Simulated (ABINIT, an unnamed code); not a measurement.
# A GW chain in ABINIT: K2LiGaF6 (Fm-3m)

Aim: the G0W0 gap of K2LiGaF6 (Fm-3m) on PBEsol, step by step.

Calculated with ABINIT 10.8.3; PBEsol and many-body steps on it, plane waves.

## (1) The structure

Symmetry: Fm-3m, No. 225, cubic system. The conventional cell has a = 8.108 Å, b = 8.108 Å, c = 8.108 Å, α = 90.00°, β = 90.00°, γ = 90.00°. Nearest to K lie 12 F at 2.87 Å. Li has 6 F at 2.12 Å nearest. Nearest to Ga lie 6 F at 1.93 Å. Nearest to F lie 1 Ga at 1.93 Å and 1 Li at 2.12 Å and 4 K at 2.87 Å. Farther neighbours and most contacts between anions are not listed.

The cell and positions are those that the Materials Project relaxed with its own functionals (PBE, PBE+U or r2SCAN), kept fixed.

## (2) Ground state

This step: ABINIT 10.8.3; DFT, PBEsol, plane waves, norm-conserving pseudopotentials.

The ground-state density comes first.

Contents of run.abi:

```
acell 3*1.0 Angstrom
rprim 
  -0.000000000000 4.054210000000 4.054210000000
  4.054210000000 -0.000000000000 4.054210000000
  4.054210000000 4.054210000000 -0.000000000000
ntypat 4
znucl 19 3 31 9
natom 10
typat 1 1 2 3 4 4 4 4 4 4
xred 
  0.750000000000 0.750000000000 0.750000000000
  0.250000000000 0.250000000000 0.250000000000
  0.500000000000 0.500000000000 0.500000000000
  0.000000000000 0.000000000000 0.000000000000
  0.761506000000 0.238494000000 0.238494000000
  0.238494000000 0.238494000000 0.761506000000
  0.238494000000 0.761506000000 0.761506000000
  0.238494000000 0.761506000000 0.238494000000
  0.761506000000 0.238494000000 0.761506000000
  0.761506000000 0.761506000000 0.238494000000
pp_dirpath "pseudos"
pseudos "K.upf, Li.upf, Ga.upf, F.upf"
ecut 45
ngkpt 4 4 4
nshiftk 1
shiftk 0 0 0
kptopt 1
chksymbreak 0
nband 51
occopt 1
tolvrs 1e-10
nstep 60
prtwf 0
optforces 0
optstress 0
indata_prefix "in"
outdata_prefix "out"
tmpdata_prefix "tmp"
```

Launch:

```
$ OMP_NUM_THREADS=1 mpirun -n 4 abinit run.abi > log
```

Numbers of over 12 decimals in the logs are rounded to 6 here.

The program printed:

```text
.Version 10.8.3 of ABINIT. v10.8.2 released Aug 2026.

 Symmetries : space group Fm -3 m (#225); Bravais cF (face-center cubic)
================================================================================
 Values of the parameters that define the memory need of the present run
     intxc =       0    ionmov =       0      iscf =       7    lmnmax =       6
     lnmax =       6     mgfft =      72  mpssoang =       3    mqgrid =    3001
     natom =      10  nloc_mem =       1    nspden =       1   nspinor =       1
    nsppol =       1      nsym =      48    n1xccc =    2501    ntypat =       4
    occopt =       1   xclevel =       2
-    mband =          51        mffmem =           1         mkmem =           2
       mpw =       12972          nfft =      373248          nkpt =           8
================================================================================
  Rough estimation (10% accuracy) of disk space for files :
================================================================================

--------------------------------------------------------------------------------
------------- Echo of variables that govern the present computation ------------
--------------------------------------------------------------------------------
 -outvars: echo values of preprocessed input variables --------
            acell      1.8897261259E+00  1.8897261259E+00  1.8897261259E+00 Bohr

      chksymbreak           0
             ecut      4.50000000E+01 Hartree
-          fftalg         312

              ixc     -116133
              kpt      0.00000000E+00  0.00000000E+00  0.00000000E+00
                       2.50000000E-01  0.00000000E+00  0.00000000E+00
                       5.00000000E-01  0.00000000E+00  0.00000000E+00
                       2.50000000E-01  2.50000000E-01  0.00000000E+00
                       5.00000000E-01  2.50000000E-01  0.00000000E+00
                      -2.50000000E-01  2.50000000E-01  0.00000000E+00
                       5.00000000E-01  5.00000000E-01  0.00000000E+00
                      -2.50000000E-01  5.00000000E-01  2.50000000E-01
         kptrlatt        4    0    0      0    4    0      0    0    4
          kptrlen      4.33391208E+01
P           mkmem           2
            natom          10
            nband          51
            ngfft          72      72      72
             nkpt           8
            nstep          60
             nsym          48
           ntypat           4
              occ      2.000000  2.000000  2.000000  2.000000  2.000000  2.000000
                       2.000000  2.000000  2.000000  2.000000  2.000000  2.000000
                       2.000000  2.000000  2.000000  2.000000  2.000000  2.000000
                       2.000000  2.000000  2.000000  2.000000  2.000000  2.000000
                       2.000000  2.000000  2.000000  2.000000  2.000000  2.000000
                       2.000000  2.000000  2.000000  2.000000  2.000000  2.000000
                       2.000000  2.000000  2.000000  2.000000  2.000000  2.000000
                       0.000000  0.000000  0.000000  0.000000  0.000000  0.000000
                       0.000000  0.000000  0.000000
        optforces           0
        optstress           0
            prtwf           0
            rprim     -0.0000000000E+00  4.0542100000E+00  4.0542100000E+00
                       4.0542100000E+00 -0.0000000000E+00  4.0542100000E+00
                       4.0542100000E+00  4.0542100000E+00 -0.0000000000E+00
          spgroup         225

           tolvrs      1.00000000E-10

             xred      7.5000000000E-01  7.5000000000E-01  7.5000000000E-01
[...]
znucl       19.00000    3.00000   31.00000    9.00000

================================================================================

 chkinp: Checking input parameters for consistency.

================================================================================
== DATASET  1 ==================================================================
-   mpi_nproc: 4, omp_nthreads: 1 (-1 if OMP is not activated)

--- !DatasetInfo
iteration_state: {dtset: 1, }
dimensions: {natom: 10, nkpt: 8, mband: 51, nsppol: 1, nspinor: 1, nspden: 1, mpw: 12972, }
cutoff_energies: {ecut:  45.0, pawecutdg:  -1.0, }
electrons: {nelect:   8.40000000E+01, charge:   0.00000000E+00, occopt:   1.00000000E+00, tsmear:   1.00000000E-02, }

 Real(R)+Recip(G) space primitive vectors, cartesian coordinates (Bohr,Bohr^-1):
 R(1)=  0.0000000  7.6613466  7.6613466  G(1)= -0.0652627  0.0652627  0.0652627
 R(2)=  7.6613466  0.0000000  7.6613466  G(2)=  0.0652627 -0.0652627  0.0652627
 R(3)=  7.6613466  7.6613466  0.0000000  G(3)=  0.0652627  0.0652627 -0.0652627
 Unit cell volume ucvol=  8.9938434E+02 bohr^3
 Angles (23,13,12)=  6.00000000E+01  6.00000000E+01  6.00000000E+01 degrees

 getcut: wavevector=  0.0000  0.0000  0.0000  ngfft=  72  72  72
         ecut(hartree)=     45.000   => boxcut(ratio)=   2.20060

 getcut : COMMENT -
  Note that boxcut > 2.2 ; recall that boxcut=Gcut(box)/Gcut(sphere) = 2
  is sufficient for exact treatment of convolution.
  Such a large boxcut is a waste : you could raise ecut
  e.g. ecut=   54.479679 Hartrees makes boxcut=2

--- Pseudopotential description ------------------------------------------------
- K Generated using ONCVPSP code by D. R. Hamann
[...]
--- l  ekb(1:nproj) -->
[...]
2   -2.394754
 pspatm: atomic psp has been read  and splines computed

   5.84890205E+03                                ecore*ucvol(ha*bohr**3)
--------------------------------------------------------------------------------

_setup2: Arith. and geom. avg. npw (full set) are   12959.703   12959.688

================================================================================

--- !BeginCycle
iteration_state: {dtset: 1, }
solver: {iscf: 7, nstep: 60, nline: 4, wfoptalg: 0, }
tolerances: {tolvrs: 1.00E-10, }

     iter   Etot(hartree)      deltaE(h)  residm     vres2
 ETOT  1  -456.83713274915    -4.568E+02 4.841E-01 2.936E+04
 ETOT  2  -459.23900630303    -2.402E+00 4.474E-02 4.119E+04
 ETOT  3  -462.73465306020    -3.496E+00 4.850E-02 4.900E+03
 ETOT  4  -462.89000752398    -1.554E-01 1.749E-02 3.193E+03
 ETOT  5  -463.01456524518    -1.246E-01 9.372E-03 1.195E+03
 ETOT  6  -463.07804797705    -6.348E-02 5.501E-03 2.196E+02
 ETOT  7  -463.08817443787    -1.013E-02 1.354E-02 3.506E+01
 ETOT  8  -463.09059519374    -2.421E-03 1.617E-03 1.143E-01
 ETOT  9  -463.09061071957    -1.553E-05 1.652E-03 2.852E-02
 ETOT 10  -463.09061448943    -3.770E-06 6.593E-04 1.610E-04
 ETOT 11  -463.09061450897    -1.954E-08 6.339E-04 1.000E-05
 ETOT 12  -463.09061450924    -2.783E-10 3.263E-04 8.120E-07
 ETOT 13  -463.09061450928    -3.246E-11 5.607E-04 1.120E-07
 ETOT 14  -463.09061450930    -2.672E-11 1.632E-04 9.888E-09
 ETOT 15  -463.09061450932    -1.182E-11 3.105E-04 7.275E-11

 At SCF step   15       vres2   =  7.27E-11 < tolvrs=  1.00E-10 =>converged.

--- !ResultsGS
iteration_state: {dtset: 1, }
comment   : Summary of ground state results
lattice_vectors:
- [ -0.0000000,   7.6613466,   7.6613466, ]
- [  7.6613466,  -0.0000000,   7.6613466, ]
- [  7.6613466,   7.6613466,  -0.0000000, ]
lattice_lengths: [  10.83478,   10.83478,   10.83478, ]
lattice_angles: [ 60.000,  60.000,  60.000, ] # degrees, (23, 13, 12)
lattice_volume:   8.9938434E+02
convergence: {deltae: -1.182E-11, res2:  7.275E-11, residm:  3.105E-04, diffor:  0.000E+00, }
etotal    :  -4.63090615E+02
entropy   :   0.00000000E+00
fermie    :   2.82227159E-03
cartesian_stress_tensor: null
pressure_GPa: null
xred      :
- [  7.5000E-01,   7.5000E-01,   7.5000E-01,  K]
- [  2.5000E-01,   2.5000E-01,   2.5000E-01,  K]
- [  5.0000E-01,   5.0000E-01,   5.0000E-01, Li]
- [  0.0000E+00,   0.0000E+00,   0.0000E+00, Ga]
- [  7.6151E-01,   2.3849E-01,   2.3849E-01,  F]
- [  2.3849E-01,   2.3849E-01,   7.6151E-01,  F]
- [  2.3849E-01,   7.6151E-01,   7.6151E-01,  F]
- [  2.3849E-01,   7.6151E-01,   2.3849E-01,  F]
- [  7.6151E-01,   2.3849E-01,   7.6151E-01,  F]
- [  7.6151E-01,   7.6151E-01,   2.3849E-01,  F]
cartesian_forces: null
force_length_stats: {min: null, max: null, mean: null, }

 Integrated electronic density in atomic spheres:
 ------------------------------------------------
 Atom  Sphere_radius  Integrated_density
[...]
================================================================================

 ----iterations are completed or convergence reached----

 Mean square residual over all n,k,spin=   26.866E-07; max=  31.055E-05
 reduced coordinates (array xred) for   10 atoms
[...]
0.238494000000      0.761506000000      0.761506000000
       0.238494000000      0.761506000000      0.238494000000
       0.761506000000      0.238494000000      0.761506000000
       0.761506000000      0.761506000000      0.238494000000
 rms dE/dt=  0.0000E+00; max dE/dt=  0.0000E+00; dE/dt below (all hartree)
    1       0.000000000000      0.000000000000      0.000000000000
    2       0.000000000000      0.000000000000      0.000000000000
    3       0.000000000000      0.000000000000      0.000000000000
    4       0.000000000000      0.000000000000      0.000000000000
    5       0.000000000000      0.000000000000      0.000000000000
    6       0.000000000000      0.000000000000      0.000000000000
    7       0.000000000000      0.000000000000      0.000000000000
    8       0.000000000000      0.000000000000      0.000000000000
    9       0.000000000000      0.000000000000      0.000000000000
   10       0.000000000000      0.000000000000      0.000000000000

 cartesian coordinates (angstrom) at end:
[...]
6      4.054210     4.054210     1.933810
    7      6.174610     4.054210     4.054210
    8      4.054210     1.933810     4.054210
    9      4.054210     6.174610     4.054210
   10      4.054210     4.054210     6.174610
 length scales=  1.889726125908  1.889726125908  1.889726125908 bohr
              =  1.000000000000  1.000000000000  1.000000000000 angstroms
 prteigrs : about to open file out_EIG
 Fermi (or HOMO) energy (hartree) =   0.00282   Average Vxc (hartree)=  -0.35908
 Eigenvalues (hartree) for nkpt=   8  k points:
 kpt#   1, nband= 51, wtk=  0.01563, kpt=  0.0000  0.0000  0.0000 (reduced coord)
  -5.13848   -3.33163   -3.33163   -3.33163   -1.49921   -0.93075   -0.92890   -0.73629
  -0.71577   -0.71577   -0.71577   -0.71119   -0.71119   -0.41090   -0.41090   -0.41090
  -0.40734   -0.40734   -0.33152   -0.33152   -0.33152   -0.32633   -0.32633   -0.32633
  -0.17955   -0.10080   -0.10080   -0.10080   -0.05204   -0.05204   -0.05204   -0.01922
  -0.01922   -0.01922   -0.01840   -0.01840   -0.01184   -0.01184   -0.01184    0.00282
   0.00282    0.00282    0.22390    0.36560    0.36560    0.36560    0.37527    0.37527
   0.37703    0.45861    0.45861
 prteigrs : prtvol=0 or 1, do not print more k-points.

--- !EnergyTerms
iteration_state     : {dtset: 1, }
comment             : Components of total free energy in Hartree
kinetic             :  2.43767302092558E+02
hartree             :  1.93510693335906E+02
xc                  : -7.24656204140704E+01
Ewald energy        : -2.28148226968606E+02
psp_core            :  6.50322872783312E+00
local_psp           : -5.35445517059632E+02
non_local_psp       : -7.08124742233041E+01
total_energy        : -4.63090614509316E+02
total_energy_eV     : -1.26013375783017E+04
band_energy         : -5.52728271535568E+01

== END DATASET(S) ==============================================================
================================================================================

 -outvars: echo values of variables after computation  --------
           etotal     -4.6309061451E+02
            nband          51
             nkpt           8
          spgroup         225
 [... the other variables as echoed above ...]

 Calculation completed.
```

Run time: 3.2 min. Hardware: 4 MPI ranks of Intel Xeon Platinum 8175M at 2.50GHz (Skylake/Cascade Lake), shared host; peak memory 0.73 GiB; 13 min of CPU time.

This step gave:

- total energy: -12601.3376 eV
- gap: 6.016 eV
- k of the valence top: 0, 0, 0
- k of the conduction bottom: 0, 0, 0
- least direct gap: 6.016 eV

The gap is direct, at Γ.

(Part 1 of 3 ends here.)

[Paths, hosts, dates, memory and timing lines, banners, echoed tables and standing remarks are left out of the program output.]

[Logs are printed without paths, hosts, clocks, repeated set-up lines and the standing remarks that a program may print on its own settings, such as how far it seeks lower states.]

[Runs of the session that timed out or met a known fault of the program may be left out.]

[Hosts, paths, dates, database ids (printed as entryN), source tags and the programs' standing remarks are cut or masked in the printed files.]

[G0W0 gaps are taken among the corrected bands and points alone; a level outside them can change the order at an edge.]

[Where the unnamed code stands beside ABINIT at settings called matched, ABINIT's density can come from a denser mesh and the files from another edition; pairs whose starting gaps differed by over 0.03 eV were left out, so agreement reads better than it is.]
